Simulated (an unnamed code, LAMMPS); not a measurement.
# Amorphous carbon (64 atoms) in motion

Aim: follow amorphous carbon (64 atoms) for a short time with forces from DFT, then look at structure and electrons in the last frame.

Method: Kohn-Sham DFT, PBE, PAW (set soft_2), plane waves, in the unnamed code.

## Step 1: The structure

The cell holds 64 atoms: 64 C. Its edges and angles: a = 9.022 Å, b = 9.022 Å, c = 9.022 Å, α = 90.0°, β = 90.0°, γ = 90.0°. 64 atoms (64 C) placed at random at 1.74 g/cm³, melted at 5500 K for 10 ps at fixed volume with the LCBOP (Los and Fasolino, Phys. Rev. B 68, 024107 (2003)). Quenched from 5500 K to 300 K at 100 K/ps and fixed volume, held 5 ps.

Before any run, some limits are plain. The quench rate of 100 K/ps is many orders above laboratory rates, so the cell is likely richer in defects and strain than a real sample. The starting topology of bonds comes from the classical model.

## Step 2: How the cell was made

A classical potential makes the cell.

This step: classical MD, LCBOP (Los and Fasolino, Phys. Rev. B 68, 024107 (2003)) (LAMMPS 22 Jul 2025 - Update 4).

in.lmp reads:

```
# melt-quench of C64
units metal
atom_style atomic
boundary p p p
region box block 0 9.0223 0 9.0223 0 9.0223
create_box 1 box
mass 1 12.0110   # C
create_atoms 1 random 64 577067 NULL overlap 1.62 maxtry 2000
pair_style lcbop
pair_coeff * * C.lcbop C
neigh_modify delay 0 every 1 check yes
thermo_style custom step time temp pe press density
thermo_modify norm yes
timestep 0.0005
thermo 100
min_style cg
minimize 1e-4 1e-4 200 2000
reset_timestep 0
velocity all create 5500 577068 mom yes dist gaussian
fix lim all nve/limit 0.05
fix lan all langevin 5500 5500 0.05 577069 zero yes
thermo 500
run 1000 post no
unfix lim
unfix lan
thermo 3333
fix md all nvt temp 5500 5500 0.05
run 20000 post no
unfix md
thermo 10400
fix md all nvt temp 5500 300 0.05
run 104000 post no
unfix md
thermo 5000
fix md all nvt temp 300 300 0.05
run 10000 post no
unfix md
write_dump all custom glass.dump id type xs ys zs modify sort id
```

Started as:

```
> lmp -in in.lmp -log none -nocite
```

Numbers of over 12 decimals in the logs are rounded to 6 here.

Output:

```text
LAMMPS (22 Jul 2025 - Update 4)
Created orthogonal box = (0 0 0) to (9.0223 9.0223 9.0223)
Created 64 atoms
   Step          Time           Temp          PotEng         Press         Density
         0   0              0             -1.5855942     -224271.55      1.7380266
        93   0.0465         0             -5.2170525      79952.371      1.7380266
Minimization stats:
  Stopping criterion = energy tolerance
  Energy initial, next-to-last, final =
     -1.58559423146705  -5.21655106173866  -5.21705245690553
  Force two-norm initial, final = 93.17019 1.8689826
  Iterations, force evaluations = 93 165
   Step          Time           Temp          PotEng         Press         Density
         0   0              5500          -5.2170525      145090.49      1.7380266
       500   0.25           5472.2496     -5.3983746      115535.51      1.7380266
      1000   0.5            6645.2392     -5.6749467      28152.328      1.7380266
   Step          Time           Temp          PotEng         Press         Density
      1000   0.5            6645.2392     -5.6749467      28072.407      1.7380266
      3333   1.6665         5273.1107     -5.8499627      22046.581      1.7380266
      6666   3.333          6385.5128     -5.943272      -60935.466      1.7380266
      9999   4.9995         5979.9876     -6.1061463      6315.8458      1.7380266
     13332   6.666          4743.1545     -6.1568176     -24699.426      1.7380266
     16665   8.3325         5723.2179     -6.0956569      48500.106      1.7380266
     19998   9.999          6231.8639     -6.080929      -10015.949      1.7380266
[... 1 line left out ...]
   Step          Time           Temp          PotEng         Press         Density
[... 11 lines left out ...]
    125000   62.5           361.47573     -6.8890829     -103788.38      1.7380266
   Step          Time           Temp          PotEng         Press         Density
    125000   62.5           361.47573     -6.8890829     -103788.38      1.7380266
    130000   65             303.09829     -6.8918682     -111084.33      1.7380266
    135000   67.5           277.16203     -6.896338      -120177.77      1.7380266
```

## Step 3: Dynamics started at 300 K

A Nosé–Hoover thermostat steers the temperature while disturbing the dynamics little. The time step is 1.0 fs.

input.yaml reads:

```yaml
crystal:
  lattice:
    - [9.0223, 0.0, 0.0]
    - [0.0, 9.0223, 0.0]
    - [0.0, 0.0, 9.0223]
  atoms:
    - { symbol: C, position: [0.14992, 0.42174, 0.632] }
    - { symbol: C, position: [0.2413, 0.79494, 0.31302] }
    - { symbol: C, position: [0.5187, 0.5349, 0.99085] }
    - { symbol: C, position: [0.85268, 0.00255, 0.29339] }
    - { symbol: C, position: [0.08526, 0.55624, 0.67335] }
    - { symbol: C, position: [0.83822, 0.5278, 0.56282] }
    - { symbol: C, position: [0.01808, 0.90919, 0.62069] }
    - { symbol: C, position: [0.65422, 0.75624, 0.10366] }
    - { symbol: C, position: [0.47635, 0.95896, 0.99496] }
    - { symbol: C, position: [0.55431, 0.62833, 0.12163] }
    - { symbol: C, position: [0.30589, 0.52549, 0.39367] }
    - { symbol: C, position: [0.3649, 0.97428, 0.13942] }
    - { symbol: C, position: [0.21524, 0.18157, 0.58918] }
    - { symbol: C, position: [0.10542, 0.2688, 0.66595] }
    - { symbol: C, position: [0.90214, 0.64424, 0.13143] }
    - { symbol: C, position: [0.48321, 0.9985, 0.82838] }
    - { symbol: C, position: [0.42995, 0.47039, 0.31061] }
    - { symbol: C, position: [0.3824, 0.45459, 0.99565] }
    - { symbol: C, position: [0.68804, 0.43116, 0.75878] }
    - { symbol: C, position: [0.05253, 0.69099, 0.11464] }
    - { symbol: C, position: [0.94551, 0.22909, 0.18128] }
    - { symbol: C, position: [0.97055, 0.18413, 0.69289] }
    - { symbol: C, position: [0.14916, 0.58639, 0.18351] }
    - { symbol: C, position: [0.25295, 0.03893, 0.65162] }
    - { symbol: C, position: [0.41133, 0.96981, 0.42175] }
    - { symbol: C, position: [0.74273, 0.94592, 0.89059] }
    - { symbol: C, position: [0.89008, 0.48398, 0.15016] }
    - { symbol: C, position: [0.78654, 0.42185, 0.25916] }
    - { symbol: C, position: [0.27053, 0.88133, 0.4426] }
    - { symbol: C, position: [0.00978, 0.3698, 0.12722] }
    - { symbol: C, position: [0.69051, 0.52462, 0.33393] }
    - { symbol: C, position: [0.09675, 0.84226, 0.08603] }
    - { symbol: C, position: [0.39348, 0.05767, 0.28578] }
    - { symbol: C, position: [0.24506, 0.41526, 0.49524] }
    - { symbol: C, position: [0.38364, 0.33483, 0.22779] }
    - { symbol: C, position: [0.35416, 0.20981, 0.32223] }
    - { symbol: C, position: [0.61778, 0.502, 0.86987] }
    - { symbol: C, position: [0.81715, 0.27074, 0.28764] }
    - { symbol: C, position: [0.78687, 0.13049, 0.3752] }
    - { symbol: C, position: [0.93445, 0.78474, 0.56122] }
    - { symbol: C, position: [0.55194, 0.55534, 0.2657] }
    - { symbol: C, position: [0.64665, 0.99704, 0.77172] }
    - { symbol: C, position: [0.95022, 0.06221, 0.16486] }
    - { symbol: C, position: [0.95412, 0.63043, 0.6275] }
    - { symbol: C, position: [0.2961, 0.37464, 0.09998] }
    - { symbol: C, position: [0.97217, 0.0194, 0.74303] }
    - { symbol: C, position: [0.79418, 0.75518, 0.17285] }
    - { symbol: C, position: [0.99634, 0.96542, 0.03573] }
    - { symbol: C, position: [0.82139, 0.8443, 0.30131] }
    - { symbol: C, position: [0.83, 0.23282, 0.62165] }
    - { symbol: C, position: [0.27862, 0.25921, 0.4635] }
    - { symbol: C, position: [0.75294, 0.12505, 0.53537] }
    - { symbol: C, position: [0.90586, 0.97901, 0.89162] }
    - { symbol: C, position: [0.76651, 0.61237, 0.44522] }
    - { symbol: C, position: [0.49233, 0.00804, 0.55942] }
    - { symbol: C, position: [0.39935, 0.0084, 0.6916] }
    - { symbol: C, position: [0.23587, 0.86913, 0.17052] }
    - { symbol: C, position: [0.83141, 0.77182, 0.43871] }
    - { symbol: C, position: [0.78326, 0.39414, 0.63493] }
    - { symbol: C, position: [0.64182, 0.0313, 0.60606] }
    - { symbol: C, position: [0.62897, 0.88131, 0.00736] }
    - { symbol: C, position: [0.18289, 0.92353, 0.57554] }
    - { symbol: C, position: [0.15105, 0.43519, 0.12887] }
    - { symbol: C, position: [0.22984, 0.63643, 0.31348] }
kpoints:
  mp_grid: { grid: [1, 1, 1] }
hamiltonian:
  xc: pbe
scf:
  occupations: { method: fermi_dirac, width: 0.05 }
output:
  forces: true
md:
  timestep: 1.0
  n_steps: 45
  ensemble: nvt_nose_hoover
  temperature: 300
  initial_velocities: maxwell_boltzmann
  seed: 7623
```

Started as:

```
> dft run input.yaml --threads 4 --pin off --max-ram 8192MiB --backend cpu --events-out ev --progress --plain --runs-dir out
```

Output:

```text
Warning: md: disabling space-group detection — thermal motion breaks the input geometry's symmetry, so no spatial operation reduces the k-mesh or symmetrises the density; time reversal is kept, so that k and −k are solved as one point where they differ and the mesh holds both, and exact exchange and, on two spinor components, a DFT+U term hold to it where the run has them: [...]
Engine: dft, aarch64-unknown-linux-gnu
Pseudopotentials: kind: paw
Pseudopotential: C, paw, valence charge 4, recommended cutoff 420 eV (normal), C.paw
Functional definition: PBE
  parameter kappa = 0.804
  parameter beta = 0.066725
  exchange = pbe_x(kappa = kappa, mu = beta*pi^2/3)
  correlation = pbe_c(beta = beta)
Crystal: 64 atoms, lattice volume = 734.432 Å³
Basis set: ecut = 420 eV, 14363 PW (Γ), exchange–correlation on 128×128×128 points (8 copies of the dense FFT grid, shifted against one another)
Bands: 192, of which v1, the nominal top of the filled ones, is band 128 counted from 1 (127 counted from 0)
Symmetry: 1 space group operations
k-points: 1
Non-local potential: C, projectors of the file, l = 0: 2, l = 1: 2, l = 2: 1
PAW form: soft (Blöchl's): semilocal exchange-correlation on the pseudo side does not see the compensation charge
PAW one-centre angular grid: C, 110 points (default); XC on 64 Gauss nodes
Initial density: superposition of atomic densities (neutral atoms: chi_scale 0, normalization atom), corrected by the library's trained network
Initial wavefunctions: pseudopotential atomic-orbital guess
Functional: x = pbe(κ = 0.804, μ = 0.219515), c = pbe(β = 0.066725)
SCF iter   1: F=—  HF=-15999.504435 eV  |F-HF|=—  |Δ(HF+E_count)|=         —  Δρ=1.71e-2  dr2=4.92e0  ethr=1.77e-3  ⟨swp⟩=7.0  Hψ=922  notcnv=0  defer=34
preconditioner: auto → LDOS  [insulator: Δε(μ)=0.336 eV  Ē_g=13.370 eV  σ=0.050 eV  W_gap=0.93  n_scr=146 (ndim 8)  ℏωp=21.9 eV  f_vac=0.179  D(μ)=4.03/eV (n_scr^D=18)  ε∞_Penn≈3.7  β→1.0]
SCF iter   2: F=—  HF=-15999.337808 eV  |F-HF|=—  |Δ(HF+E_count)|=   1.67e-1  Δρ=1.48e-2  dr2=5.07e0  ethr=1.77e-3  ⟨swp⟩=3.0  Hψ=332  notcnv=0  defer=46
SCF iter   3: F=—  HF=-15998.972530 eV  |F-HF|=—  |Δ(HF+E_count)|=   3.65e-1  Δρ=4.09e-3  dr2=2.86e-1  ethr=1.77e-3  ⟨swp⟩=3.0  Hψ=188  notcnv=0  defer=46
SCF iter   4: F=—  HF=-15998.954948 eV  |F-HF|=—  |Δ(HF+E_count)|=   1.76e-2  Δρ=1.26e-3  dr2=2.34e-2  ethr=1.12e-4  ⟨swp⟩=2.0  Hψ=310  notcnv=0  defer=44
SCF iter   5: F=—  HF=-15998.953382 eV  |F-HF|=—  |Δ(HF+E_count)|=   1.57e-3  Δρ=4.92e-4  dr2=3.33e-3  ethr=9.14e-6  ⟨swp⟩=2.0  Hψ=174  notcnv=0  defer=44
SCF iter   6: F=—  HF=-15998.953346 eV  |F-HF|=—  |Δ(HF+E_count)|=   3.67e-5  Δρ=2.75e-4  dr2=9.84e-4  ethr=1.30e-6  ⟨swp⟩=2.0  Hψ=243  notcnv=0  defer=44
SCF iter   7: F=—  HF=-15998.953309 eV  |F-HF|=—  |Δ(HF+E_count)|=   3.63e-5  Δρ=1.19e-4  dr2=2.10e-4  ethr=3.84e-7  ⟨swp⟩=2.0  Hψ=163  notcnv=0  defer=44
SCF iter   8: F=—  HF=-15998.953310 eV  |F-HF|=—  |Δ(HF+E_count)|=   6.37e-7  Δρ=6.50e-5  dr2=5.34e-5  ethr=8.21e-8  ⟨swp⟩=2.0  Hψ=240  notcnv=0  defer=44
SCF iter   9: F=—  HF=-15998.954416 eV  |F-HF|=—  |Δ(HF+E_count)|=   1.11e-3  Δρ=3.55e-5  dr2=1.69e-5  ethr=2.08e-8  ⟨swp⟩=2.0  Hψ=261  notcnv=0  defer=44
SCF iter  10: F=—  HF=-15998.954415 eV  |F-HF|=—  |Δ(HF+E_count)|=   1.48e-6  Δρ=1.93e-5  dr2=4.23e-6  ethr=6.62e-9  ⟨swp⟩=2.0  Hψ=175  notcnv=0  defer=44
SCF iter  11: F=—  HF=-15998.954415 eV  |F-HF|=—  |Δ(HF+E_count)|=   3.30e-7  Δρ=1.09e-5  dr2=1.45e-6  ethr=1.65e-9  ⟨swp⟩=2.0  Hψ=217  notcnv=0  defer=44
SCF iter  12: F=—  HF=-15998.954414 eV  |F-HF|=—  |Δ(HF+E_count)|=   1.82e-7  Δρ=4.53e-6  dr2=2.28e-7  ethr=5.67e-10  ⟨swp⟩=2.0  Hψ=230  notcnv=0  defer=44
SCF iter  13: F=-15998.954414 eV  HF=-15998.954414 eV  |F-HF|=3.24e-8  |Δ(HF+E_count)|=   2.04e-8  Δρ=2.09e-6  dr2=4.54e-8  ethr=2.50e-11  ⟨swp⟩=4.0  Hψ=551  notcnv=0
SCF 1 converged in 13 iterations: F = -15998.954414 eV  dr2 = 4.54e-8
  greatest PAW one-centre occupation: 0.681 electrons in one spin orbital (limit 2), on the C atom at site 17 (counted from 0), in its partial waves of l = 0
md step     0: t =     0.00 fs  T =   300.0 K  F+E_penalty+E_count = -15998.95441427 eV  E_kin = 2.443014 eV  conserved = -15996.51140029 eV  (13 SCF iters)
[... from here on, the SCF cycles and remarks between the steps are left out ...]
md step     1: t =     1.00 fs  T =   319.0 K  F+E_penalty+E_count = -15999.11208461 eV  E_kin = 2.597813 eV  conserved = -15996.51426735 eV  (11 SCF iters)
md step     2: t =     2.00 fs  T =   358.8 K  F+E_penalty+E_count = -15999.44082836 eV  E_kin = 2.922065 eV  conserved = -15996.51871434 eV  (11 SCF iters)
md step     3: t =     3.00 fs  T =   411.0 K  F+E_penalty+E_count = -15999.87095898 eV  E_kin = 3.346934 eV  conserved = -15996.52379592 eV  (11 SCF iters)
md step     4: t =     4.00 fs  T =   465.9 K  F+E_penalty+E_count = -16000.32317095 eV  E_kin = 3.793982 eV  conserved = -15996.52848950 eV  (11 SCF iters)
md step     5: t =     5.00 fs  T =   514.7 K  F+E_penalty+E_count = -16000.72491177 eV  E_kin = 4.191372 eV  conserved = -15996.53187269 eV  (6 SCF iters)
md step     6: t =     6.00 fs  T =   551.1 K  F+E_penalty+E_count = -16001.02490504 eV  E_kin = 4.488184 eV  conserved = -15996.53338594 eV  (4 SCF iters)
md step     7: t =     7.00 fs  T =   572.6 K  F+E_penalty+E_count = -16001.20171696 eV  E_kin = 4.662775 eV  conserved = -15996.53308990 eV  (4 SCF iters)
md step     8: t =     8.00 fs  T =   579.8 K  F+E_penalty+E_count = -16001.26258638 eV  E_kin = 4.721675 eV  conserved = -15996.53163108 eV  (5 SCF iters)
md step     9: t =     9.00 fs  T =   576.0 K  F+E_penalty+E_count = -16001.23361040 eV  E_kin = 4.690320 eV  conserved = -15996.52969695 eV  (5 SCF iters)
md step    10: t =    10.00 fs  T =   565.3 K  F+E_penalty+E_count = -16001.14929603 eV  E_kin = 4.603138 eV  conserved = -15996.52745091 eV  (11 SCF iters)
md step    11: t =    11.00 fs  T =   552.6 K  F+E_penalty+E_count = -16001.04916252 eV  E_kin = 4.499912 eV  conserved = -15996.52472581 eV  (5 SCF iters)
md step    12: t =    12.00 fs  T =   543.5 K  F+E_penalty+E_count = -16000.97902121 eV  E_kin = 4.426315 eV  conserved = -15996.52171870 eV  (5 SCF iters)
md step    13: t =    13.00 fs  T =   544.0 K  F+E_penalty+E_count = -16000.98734298 eV  E_kin = 4.429904 eV  conserved = -15996.51930950 eV  (5 SCF iters)
md step    14: t =    14.00 fs  T =   558.4 K  F+E_penalty+E_count = -16001.11203360 eV  E_kin = 4.547252 eV  conserved = -15996.51866769 eV  (5 SCF iters)
md step    15: t =    15.00 fs  T =   587.9 K  F+E_penalty+E_count = -16001.36315098 eV  E_kin = 4.787397 eV  conserved = -15996.52051808 eV  (5 SCF iters)
md step    16: t =    16.00 fs  T =   629.0 K  F+E_penalty+E_count = -16001.71232113 eV  E_kin = 5.121843 eV  conserved = -15996.52459239 eV  (4 SCF iters)
md step    17: t =    17.00 fs  T =   674.1 K  F+E_penalty+E_count = -16002.09719746 eV  E_kin = 5.489134 eV  conserved = -15996.52959936 eV  (5 SCF iters)
md step    18: t =    18.00 fs  T =   714.0 K  F+E_penalty+E_count = -16002.44125461 eV  E_kin = 5.814174 eV  conserved = -15996.53380488 eV  (5 SCF iters)
md step    19: t =    19.00 fs  T =   740.9 K  F+E_penalty+E_count = -16002.67994755 eV  E_kin = 6.033572 eV  conserved = -15996.53594561 eV  (5 SCF iters)
md step    20: t =    20.00 fs  T =   750.8 K  F+E_penalty+E_count = -16002.78000123 eV  E_kin = 6.114397 eV  conserved = -15996.53581603 eV  (10 SCF iters)
md step    21: t =    21.00 fs  T =   744.0 K  F+E_penalty+E_count = -16002.74353995 eV  E_kin = 6.058556 eV  conserved = -15996.53399130 eV  (6 SCF iters)
md step    22: t =    22.00 fs  T =   724.1 K  F+E_penalty+E_count = -16002.60086780 eV  E_kin = 5.896394 eV  conserved = -15996.53091750 eV  (6 SCF iters)
md step    23: t =    23.00 fs  T =   697.6 K  F+E_penalty+E_count = -16002.40431684 eV  E_kin = 5.680808 eV  conserved = -15996.52650539 eV  (6 SCF iters)
[...]
md step    38: t =    38.00 fs  T =   652.5 K  F+E_penalty+E_count = -16002.51792403 eV  E_kin = 5.313499 eV  conserved = -15996.53198937 eV  (5 SCF iters)
md step    39: t =    39.00 fs  T =   650.8 K  F+E_penalty+E_count = -16002.54105069 eV  E_kin = 5.299947 eV  conserved = -15996.53214464 eV  (5 SCF iters)
md step    40: t =    40.00 fs  T =   644.0 K  F+E_penalty+E_count = -16002.52064199 eV  E_kin = 5.244662 eV  conserved = -15996.53049649 eV  (11 SCF iters)
md step    41: t =    41.00 fs  T =   635.3 K  F+E_penalty+E_count = -16002.48304068 eV  E_kin = 5.173319 eV  conserved = -15996.52802462 eV  (4 SCF iters)
md step    42: t =    42.00 fs  T =   628.9 K  F+E_penalty+E_count = -16002.46563974 eV  E_kin = 5.121557 eV  conserved = -15996.52657948 eV  (4 SCF iters)
md step    43: t =    43.00 fs  T =   627.4 K  F+E_penalty+E_count = -16002.48982504 eV  E_kin = 5.109545 eV  conserved = -15996.52726785 eV  (5 SCF iters)
md step    44: t =    44.00 fs  T =   629.7 K  F+E_penalty+E_count = -16002.54529314 eV  E_kin = 5.127489 eV  conserved = -15996.52941440 eV  (5 SCF iters)
md step    45: t =    45.00 fs  T =   631.8 K  F+E_penalty+E_count = -16002.59986290 eV  E_kin = 5.144773 eV  conserved = -15996.53141092 eV  (11 SCF iters)
NSCF: frozen V_eff on 1 k-points
the band table was solved once a step of the walk had ended and its energy, with any forces and stress, was formed, with the checks that follow a solve (964 applications of the Hamiltonian). They found nothing against the state; the energy, forces and stress were not computed again (output.eigenvalues in the input reference)
SCF converged after 11 iterations
Free energy (F): -16002.599863 eV
Harris-Foulkes:  -16002.599863 eV  (|F-HF|=1.00e-8)
Internal energy: -16002.512252 eV  (E = F + TS)
E sigma→0 (E₀):  -16002.556057 eV
Entropy (-TS):   -0.087611 eV (-1.369 meV/atom)
Fermi energy:    4.310726 eV
--- Per-component energies (eV) ---
  E_band       = -1101.298098
  E_kinetic    = 5641.586555
  E_local      = -14454.572999  (includes V_loc(G=0)·N_el)
  E_nonlocal   = 1719.912363
  E_hartree    = 5066.437826
  E_xc         = -3016.096746
  E_vxc        = -3730.330425  (∫ρ·V_xc dr)
  E_paw        = -6338.169994  (= ΣΔE_a)
  E_vpaw       = -410.770105  (= ΣTr[D̂ρ^β])
  E_aug_tail   = 0.000463  (compensation charges beyond the density's cutoff)
  E_ewald      = -4621.609721
  E_smearing   = -0.087611  (= −TS)
  E_closure    = -0.000000  (closes the sum)
  Σ components = -16002.599863   (vs F -16002.599863, Δ=0.00e0)
--- Forces (eV/Å), atoms counted from 1 ---
  atom   1  C     -0.61376844    -0.30947441     0.93732264
  atom   2  C     -0.71410145    -1.33769513    -0.83878912
  atom   3  C      0.80110892     0.80791911     0.37295248
  atom   4  C     -1.28321115    -0.40734161     1.35758456
  atom   5  C     -1.51086841     0.60510975     1.19842209
  atom   6  C     -1.01767710     0.50955601    -0.09133094
  atom   7  C      2.85092279     1.24205460    -0.12431691
  atom   8  C     -0.28567719     2.12971458    -1.52733967
  atom   9  C     -1.31300451    -0.28550903     0.40959274
  atom  10  C     -1.23182813    -0.96673142    -0.96943852
  atom  11  C      0.28532085    -0.66388914     1.17435615
  atom  12  C      1.53988999     0.91952124    -0.61746780
  atom  13  C     -0.90559616    -0.05053402    -0.98742722
  atom  14  C      1.13052979     0.42961123    -0.40299589
[...]
atom  63  C     -2.87215362    -1.00766873    -0.24021106
  atom  64  C      0.18189661     1.90673686     1.83064611
  max |Σ_I F_I| component: 4.82e-5 eV/Å
--- Band table (eV) ---
  k-point 0: bands = ["-15.2540", "-14.7184", "-14.5534", "-14.1443", [... 176 levels ...], "11.7391", "11.7809", "11.8810", "11.9646", "12.0540", "12.2301", "12.2742", "12.4004", "12.4548", "12.5831", "12.6437", "12.7570"]
--- MD trajectory: 45 steps, t = 0.0 → 45.0 fs ---
  final state: T = 631.8 K   F+E_penalty+E_count = -16002.59986290 eV   E_kin = 5.144773 eV
  conserved energy: peak-to-peak 2.538e-2 eV (3.966e-4 eV/atom) over 45.0 fs
```

Run time: 2 min. Hardware: 4 threads of Arm Neoverse V1, shared host; peak memory 0.7 GiB; 7.5 min of CPU time.

The program notes that it switched symmetry off.

(Continued in part 2 of 3.)

[Logs are printed without paths, hosts, clocks, repeated set-up lines and the standing remarks that a program may print on its own settings, such as how far it seeks lower states.]

[Hosts, paths, dates, database ids (printed as entryN), source tags and the programs' standing remarks are cut or masked in the printed files.]
